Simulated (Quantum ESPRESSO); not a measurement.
# MgO (Periclase): zone-centre phonons, part 2 of 2

Aim: the zone-centre modes of MgO (Periclase).

Quantum ESPRESSO 7.5; DFT LDA, scalar-relativistic, plane waves, PseudoDojo norm-conserving pseudopotentials.

So far. Step 2 (A probe with smearing): A gap of 4.7 eV opens on this mesh, so the crystal is taken as an insulator; the start stands at -6.5 GPa. Step 4 (Ground state): The cell stands at -0.065 GPa, close enough for phonons. The relaxed cell has a = 4.160 Å (conventional setting).

The database entry behind the starting cell differs from later determinations by our own check (about 0.1 % long), so it need not match the best structure at ambient conditions.

### Step 5. Zone-centre response

At q = 0 one unit cell holds all displacements; symmetry groups them into irreducible representations that are solved one by one. The response to a field gives ε∞ and the Born charges, which polar modes need.

Contents of ph.in:

```
phonons
&inputph
   prefix = 'x'
   outdir = './tmp'
   fildyn = 'g.dyn'
   tr2_ph = 1.0d-18
   epsil = .true.
/
0.000000000000 0.000000000000 0.000000000000
```

On the command line:

```sh
OMP_NUM_THREADS=1 mpirun -n 4 ph.x -nk 4 -in ph.in > ph.out
```

What it wrote:

```text
[banners, grids, parts of the stress and lines that vanish by symmetry left out]
[banner, memory and clock lines left out]
Program PHONON v.7.5

     ./tmp/x.save/

     IMPORTANT: XC functional enforced from input :
     Exchange-correlation= PW
                           (   1   4   0   0   0   0   0)
     Any further DFT definition will be discarded
     Please, verify this is what you really want

     G-vector sticks info

     Reading collected, re-writing distributed wavefunctions in ./tmp/

     Number and degeneracy of irreps per q-point
       N         xq(1)         xq(2)         xq(3)   N irreps
       1   0.000000000   0.000000000   0.000000000       2
        3   3

     Calculation of q =    0.0000000   0.0000000   0.0000000

     phonons

     bravais-lattice index     =            0
     lattice parameter (alat)  =       5.5592  a.u.
     unit-cell volume          =     121.4836 (a.u.)^3
     number of atoms/cell      =            2
     number of atomic types    =            2
     kinetic-energy cut-off    =      84.0000  Ry
     charge density cut-off    =     336.0000  Ry
     convergence threshold     =      1.0E-18
     beta                      =       0.7000
     number of iterations used =            4
     Exchange-correlation= PW
                           (   1   4   0   0   0   0   0)

     celldm(1)=    5.55918  celldm(2)=    0.00000  celldm(3)=    0.00000
     celldm(4)=    0.00000  celldm(5)=    0.00000  celldm(6)=    0.00000

     crystal axes: (cart. coord. in units of alat)
               a(1) = (  0.0000  0.7071  0.7071 )
               a(2) = (  0.7071  0.0000  0.7071 )
               a(3) = (  0.7071  0.7071  0.0000 )

     reciprocal axes: (cart. coord. in units 2 pi/alat)
               b(1) = ( -0.7071  0.7071  0.7071 )
               b(2) = (  0.7071 -0.7071  0.7071 )
               b(3) = (  0.7071  0.7071 -0.7071 )

     Atoms inside the unit cell:

     Cartesian axes

     site n.  atom      mass           positions (alat units)
        1  Mg     24.3050   tau(    1) = (    0.00000    0.00000    0.00000  )
        2  O      15.9990   tau(    2) = (    0.70711    0.70711    0.70711  )

     Computing dynamical matrix for
                    q = (   0.0000000   0.0000000   0.0000000 )

     49 Sym.Ops. (with q -> -q+G )

     G cutoff =  263.0275  (  12627 G-vectors)     FFT grid: ( 36, 36, 36)
     number of k points=    29
                       cart. coord. in units 2pi/alat
        k(    1) = (   0.0000000   0.0000000   0.0000000), wk =   0.0039062
        k(    2) = (   0.0883883   0.0883883  -0.0883883), wk =   0.0312500
        k(    3) = (   0.1767767   0.1767767  -0.1767767), wk =   0.0312500
        [... further k-points left out ...]

     PseudoPot. # 1 for Mg read from file:
     ./pseudo/Mg.upf
     Pseudo is Norm-conserving, Zval = 10.0
     Using radial grid of 1510 points,  4 beta functions with:
                l(1) =   0
                l(2) =   0
                l(3) =   1
                l(4) =   1

     PseudoPot. # 2 for O  read from file:
     ./pseudo/O.upf
     Pseudo is Norm-conserving + core correction, Zval =  6.0
     Using radial grid of  926 points,  5 beta functions with:
                l(1) =   0
                l(2) =   0
                l(3) =   1
                l(4) =   1
                l(5) =   2

     Mode symmetry, O_h (m-3m)  point group:

     Electric field:
     Dielectric constant
     Born effective charges as d Force / d E

     Atomic displacements:
     There are    2 irreducible representations

     Representation     1      3 modes -  To be done

     Representation     2      3 modes -  To be done

     Alpha used in Ewald sum =   2.8000

     Electric Fields Calculation

      iter #   1   av.it.:   6.0
      thresh= 1.000E-02 alpha_mix =  0.700 |ddv_scf|^2 =  1.727E-08

      iter #   2   av.it.:  11.2
      thresh= 1.314E-05 alpha_mix =  0.700 |ddv_scf|^2 =  1.869E-10

      iter #   3   av.it.:  11.4
      thresh= 1.367E-06 alpha_mix =  0.700 |ddv_scf|^2 =  1.303E-11

      iter #   4   av.it.:  11.5
      thresh= 3.609E-07 alpha_mix =  0.700 |ddv_scf|^2 =  1.757E-13

      iter #   5   av.it.:  11.4
      thresh= 4.192E-08 alpha_mix =  0.700 |ddv_scf|^2 =  6.448E-16

      iter #   6   av.it.:  11.5
      thresh= 2.539E-09 alpha_mix =  0.700 |ddv_scf|^2 =  2.342E-18

      iter #   7   av.it.:  11.9
      thresh= 1.530E-10 alpha_mix =  0.700 |ddv_scf|^2 =  4.532E-20

     End of electric fields calculation

          Dielectric constant in cartesian axis

          (       3.171220382      -0.000000000      -0.000000000 )
          (      -0.000000000       3.171220382      -0.000000000 )
          (      -0.000000000      -0.000000000       3.171220382 )

          Effective charges (d Force / dE) in cartesian axis without acoustic sum rule applied (asr)

           atom    1  Mg    Mean Z*:        1.97200
      Ex  (        1.97200        0.00000       -0.00000 )
      Ey  (        0.00000        1.97200       -0.00000 )
      Ez  (       -0.00000       -0.00000        1.97200 )
           atom    2  O     Mean Z*:       -1.97159
      Ex  (       -1.97159        0.00000        0.00000 )
      Ey  (        0.00000       -1.97159       -0.00000 )
      Ez  (        0.00000       -0.00000       -1.97159 )

          Effective charges Sum: Mean:        0.00041
              0.00041        0.00000        0.00000
              0.00000        0.00041       -0.00000
              0.00000       -0.00000        0.00041

          Effective charges (d Force / dE) in cartesian axis with asr applied:
           atom    1  Mg    Mean Z*:        1.97179
      E*x (        1.97179        0.00000       -0.00000 )
      E*y (        0.00000        1.97179        0.00000 )
      E*z (       -0.00000        0.00000        1.97179 )
           atom    2  O     Mean Z*:       -1.97179
      E*x (       -1.97179       -0.00000        0.00000 )
      E*y (       -0.00000       -1.97179       -0.00000 )
      E*z (        0.00000       -0.00000       -1.97179 )

     Representation #   1 modes #   1   2   3

     Self-consistent Calculation

      iter #   1   av.it.:   6.9
      thresh= 1.000E-02 alpha_mix =  0.700 |ddv_scf|^2 =  1.123E-06

      iter #   2   av.it.:  11.5
      thresh= 1.060E-04 alpha_mix =  0.700 |ddv_scf|^2 =  5.879E-09

      iter #   3   av.it.:  11.7
      thresh= 7.668E-06 alpha_mix =  0.700 |ddv_scf|^2 =  1.341E-10

      iter #   4   av.it.:  11.6
      thresh= 1.158E-06 alpha_mix =  0.700 |ddv_scf|^2 =  1.064E-12

      iter #   5   av.it.:  11.8
      thresh= 1.031E-07 alpha_mix =  0.700 |ddv_scf|^2 =  8.550E-16

      iter #   6   av.it.:  12.1
      thresh= 2.924E-09 alpha_mix =  0.700 |ddv_scf|^2 =  2.089E-17

      iter #   7   av.it.:  12.2
      thresh= 4.571E-10 alpha_mix =  0.700 |ddv_scf|^2 =  9.076E-20

     End of self-consistent calculation

     Convergence has been achieved

     Representation #   2 modes #   4   5   6

     Self-consistent Calculation

      iter #   1   av.it.:   7.9
      thresh= 1.000E-02 alpha_mix =  0.700 |ddv_scf|^2 =  4.370E-06

      iter #   2   av.it.:  11.9
      thresh= 2.090E-04 alpha_mix =  0.700 |ddv_scf|^2 =  1.826E-08

      iter #   3   av.it.:  12.5
      thresh= 1.351E-05 alpha_mix =  0.700 |ddv_scf|^2 =  8.719E-11

      iter #   4   av.it.:  12.1
      thresh= 9.338E-07 alpha_mix =  0.700 |ddv_scf|^2 =  5.192E-12

      iter #   5   av.it.:  12.1
      thresh= 2.279E-07 alpha_mix =  0.700 |ddv_scf|^2 =  2.984E-14

      iter #   6   av.it.:  12.0
      thresh= 1.727E-08 alpha_mix =  0.700 |ddv_scf|^2 =  4.349E-17

      iter #   7   av.it.:  11.9
      thresh= 6.594E-10 alpha_mix =  0.700 |ddv_scf|^2 =  3.111E-18

      iter #   8   av.it.:  12.4
      thresh= 1.764E-10 alpha_mix =  0.700 |ddv_scf|^2 =  5.515E-21

     End of self-consistent calculation

     Convergence has been achieved

     Number of q in the star =    1
     List of q in the star:
          1   0.000000000   0.000000000   0.000000000

          Dielectric constant in cartesian axis

          (       3.171220382      -0.000000000      -0.000000000 )
          (      -0.000000000       3.171220382      -0.000000000 )
          (      -0.000000000      -0.000000000       3.171220382 )

          Effective charges (d Force / dE) in cartesian axis without acoustic sum rule applied (asr)

           atom    1  Mg    Mean Z*:        1.97200
      Ex  (        1.97200        0.00000       -0.00000 )
      Ey  (        0.00000        1.97200       -0.00000 )
      Ez  (       -0.00000       -0.00000        1.97200 )
           atom    2  O     Mean Z*:       -1.97159
      Ex  (       -1.97159        0.00000        0.00000 )
      Ey  (        0.00000       -1.97159       -0.00000 )
      Ez  (        0.00000       -0.00000       -1.97159 )

          Effective charges Sum: Mean:        0.00041
              0.00041        0.00000        0.00000
              0.00000        0.00041       -0.00000
              0.00000       -0.00000        0.00041

          Effective charges (d Force / dE) in cartesian axis with asr applied:
           atom    1  Mg    Mean Z*:        1.97179
      E*x (        1.97179        0.00000       -0.00000 )
      E*y (        0.00000        1.97179        0.00000 )
      E*z (       -0.00000        0.00000        1.97179 )
           atom    2  O     Mean Z*:       -1.97179
      E*x (       -1.97179       -0.00000        0.00000 )
      E*y (       -0.00000       -1.97179       -0.00000 )
      E*z (        0.00000       -0.00000       -1.97179 )

     Diagonalizing the dynamical matrix

     q = (    0.000000000   0.000000000   0.000000000 )

 **************************************************************************
     freq (    1) =       0.099931 [THz] =       3.333356 [cm-1]
     freq (    2) =       0.099931 [THz] =       3.333356 [cm-1]
     freq (    3) =       0.099931 [THz] =       3.333356 [cm-1]
     freq (    4) =      12.266393 [THz] =     409.162844 [cm-1]
     freq (    5) =      12.266393 [THz] =     409.162844 [cm-1]
     freq (    6) =      12.266393 [THz] =     409.162844 [cm-1]
 **************************************************************************

     Mode symmetry, O_h (m-3m)  point group:

     freq (   1-   3) =          3.3  [cm-1]   --> T_1u G_15  G_4- I
     freq (   4-   6) =        409.2  [cm-1]   --> T_1u G_15  G_4- I
```

Wall time 72 s (4 MPI ranks of Intel Xeon Platinum 8175M at 2.50GHz (Skylake/Cascade Lake), shared host); 4.8 min of CPU time.

This step gave:

```yaml
miss_of_the_charge_sum_rule: 4.10e-4 e
largest_acoustic_frequency_at_the_zone_centre_before_the_sum_rule: 3.33 cm⁻¹
highest_optical_zone_centre_mode_no_lo_to_term: 409.2 cm⁻¹
lowest_optical_zone_centre_mode: 409.2 cm⁻¹
mean_high_frequency_dielectric_constant: 3.171
largest_born_charge_in_size_third_of_the_trace: 1.972 e
```

Born charge (rows field, columns displacement), before the sum rule (e), principal values of the symmetric part by kind of site:

```
atom  atoms with these values    low  middle   high   mean
 Mg1                        1   1.97    1.97   1.97   1.97
  O2                        1  -1.97   -1.97  -1.97  -1.97
```

In full for O2:

```
-1.97  0.00  0.00
 0.00 -1.97  0.00
 0.00  0.00 -1.97
```

High-frequency dielectric tensor:

```
3.17 0.00 0.00
0.00 3.17 0.00
0.00 0.00 3.17
```

The acoustic modes at Γ come out as far as 3.3 cm⁻¹ from zero, where they should vanish, a small numerical error; the Born charges miss their sum rule by 4.1e-4 e, which is good.

### Step 6. Modes with the sum rule

A rigid shift of the crystal must cost nothing, but grids and finite bases break this; the acoustic sum rule is imposed before the matrix is diagonalised again. With Born charges the intensities follow, and the static dielectric tensor.

Contents of dynmat.in:

```
&input
   fildyn = 'g.dyn'
   asr = 'simple'
   fileig = 'dynmat.eig'
   lperm = .true.
/
```

On the command line:

```sh
dynmat.x -in dynmat.in > dynmat.out
```

What it wrote:

```text
[banner, memory and clock lines left out]
Program DYNMAT v.7.5

     Reading Dynamical Matrix from file g.dyn
     ...Force constants read
     ...epsilon and Z* read
     A direction for q was not specified:TO-LO splitting will be absent

     Polarizability (A^3 units)
     multiply by 0.580134 for Clausius-Mossotti correction
         3.110391   -0.000000   -0.000000
        -0.000000    3.110391   -0.000000
        -0.000000   -0.000000    3.110391

     IR activities are in (D/A)^2/amu units

# mode   [cm-1]    [THz]      IR
    1      0.00    0.0000    0.0000
    2      0.00    0.0000    0.0000
    3      0.00    0.0000    0.0000
    4    409.16   12.2662    9.2972
    5    409.16   12.2662    9.2972
    6    409.16   12.2662    9.2972

Electronic dielectric permittivity tensor (relative, adimensional)
         3.171220   -0.000000   -0.000000
        -0.000000    3.171220   -0.000000
        -0.000000   -0.000000    3.171220

 ... with zone-center polar mode contributions
         9.750853    0.000000   -0.000000
         0.000000    9.750853   -0.000000
        -0.000000   -0.000000    9.750853
```

The job ended after 0.65 s (1 thread).

Read from the output:

* mean static dielectric constant: 9.751

Unit eigenvectors of the mass-weighted matrix after the sum rule; no LO-TO term. The modes at Γ (shares of kinetic energy by element, %):

```
mode  frequency (cm⁻¹)  symmetry  Mg %  O %
   1               0.0  acoustic    60   40
   2               0.0  acoustic    60   40
   3               0.0  acoustic    60   40
   4             409.2       T1u    40   60
   5             409.2       T1u    40   60
   6             409.2       T1u    40   60
```

Displacements in mode 6 (409.2 cm⁻¹), the largest set to 1:
```
Mg1  0.00  0.00 -0.66
O2   0.00  0.00  1.00
```

Degenerate modes summed, no LO-TO term. Lines of the infrared spectrum (strongest = 100):

```
position (cm⁻¹)  lines merged  label  IR intensity, relative
            409             3    T1u                     100
```

Static dielectric tensor (ions relaxed, fixed cell):

```
9.75 0.00 0.00
0.00 9.75 0.00
0.00 0.00 9.75
```

The rule moves no optical mode by more than 0.1 cm⁻¹.

### Step 7. The LO-TO splitting (1 0 0)

A longitudinal polar mode sets up a macroscopic field that stiffens it; the term hangs on the direction from which q goes to zero.

Contents of dynmat.in:

```
&input
   fildyn = 'g.dyn'
   asr = 'simple'
   fileig = 'dynmat.eig'
   q(1) = 1.0
   q(2) = 0.0
   q(3) = 0.0
/
```

On the command line:

```sh
dynmat.x -in dynmat.in > dynmat.out
```

What it wrote:

```text
[banner, memory and clock lines left out]
Program DYNMAT v.7.5

     Reading Dynamical Matrix from file g.dyn
     ...Force constants read
     ...epsilon and Z* read

     Polarizability (A^3 units)
     multiply by 0.580134 for Clausius-Mossotti correction
         3.110391   -0.000000   -0.000000
        -0.000000    3.110391   -0.000000
        -0.000000   -0.000000    3.110391

     IR activities are in (D/A)^2/amu units

# mode   [cm-1]    [THz]      IR
    1     -0.00   -0.0000    0.0000
    2     -0.00   -0.0000    0.0000
    3      0.00    0.0000    0.0000
    4    409.16   12.2662    9.2972
    5    409.16   12.2662    9.2972
    6    717.46   21.5090    9.2972
```

Elapsed: 0.66 s, on 1 thread.

Read from the output:

```
highest mode moved by the LO-TO term : 717.5 cm⁻¹
```

Zone-centre frequencies as printed; negative means imaginary. Modes:

```
mode  frequency (cm⁻¹)
   1                 0
   2                 0
   3                 0
   4             409.2
   5             409.2
   6             717.5
```

The field moves one mode, from 409 to 718 cm⁻¹; the others stay.

### Step 8. Summary of results

| Item | Value |
| --- | --- |
| space group after relaxation | Fm-3m |
| volume per atom | 9.00 Å³ |
| gap on the k-mesh | 5.06 eV |
| highest optical zone-centre mode (no LO-TO term) | 409.2 cm⁻¹ |
| highest mode moved by the LO-TO term | 717.5 cm⁻¹ |
| mean high-frequency dielectric constant | 3.17 |
| largest Born charge in size (third of the trace) | 1.97 e |
| mean static dielectric constant | 9.75 |
| imaginary optical modes at the zone centre (no q mesh in this session) | none |

What this shows: At the LDA level the optical modes of MgO (Periclase) at the zone centre (no LO-TO term) lie at 409 cm⁻¹. Along the directions run, the highest mode that the macroscopic field moves lies at 717 cm⁻¹. Lattice motion raises the mean dielectric constant from 3.171 to 9.751. The Born charge of O is -1.972 e against a formal charge of -2, close to the ionic value. The Lyddane-Sachs-Teller relation holds: (ωLO/ωTO)² is 3.07 and ε₀/ε∞ is 3.07. Left out of this account: PBE with PseudoDojo NC, since it is gradient-corrected and no frozen-mode check or second program bears its response out; PBEsol with PseudoDojo NC, since it is gradient-corrected and no frozen-mode check or second program bears its response out. What is said of the levels holds for those shown. These are harmonic frequencies at zero temperature: anharmonic shifts and linewidths and thermal expansion are left out.

Comparison with the measured values:

| quantity | measured | LDA PseudoDojo norm-conserving, Quantum ESPRESSO |
| --- | --- | --- |
| lattice constant a (Å) | 4.212 | 4.160 (-1.2 %) |
| ε∞ (mean of the tensor) | 2.95 | 3.17 (+7.5 %) |
| infrared mode, TO phonon at Gamma (T1u) (cm⁻¹) | 396.5 | 409 (+3.2 %) |

Measured values from arxiv:0704.2267 (2007).

Verdict: The lattice constant a is off by -1.2 %: fair agreement. The ε∞ is off by +7.5 %: fair agreement. The infrared mode is off by +3.2 %: fair agreement. The grades are ours: good and fair within 0.7 and 1.5 % for the lattice constant a, 7 and 18 % for the ε∞ and 3 and 7 % for the infrared mode. For lattice constants and infrared mode the calculation has a static lattice, without zero-point motion or thermal expansion (measured at up to 295 K).

[Host names and launcher messages were left out of these logs when they were recorded.]

[Logs are printed without paths, hosts, clocks, repeated set-up lines and the standing remarks that a program may print on its own settings, such as how far it seeks lower states.]

[Hosts, paths, dates, database ids (printed as entryN), source tags and the programs' standing remarks are cut or masked in the printed files.]
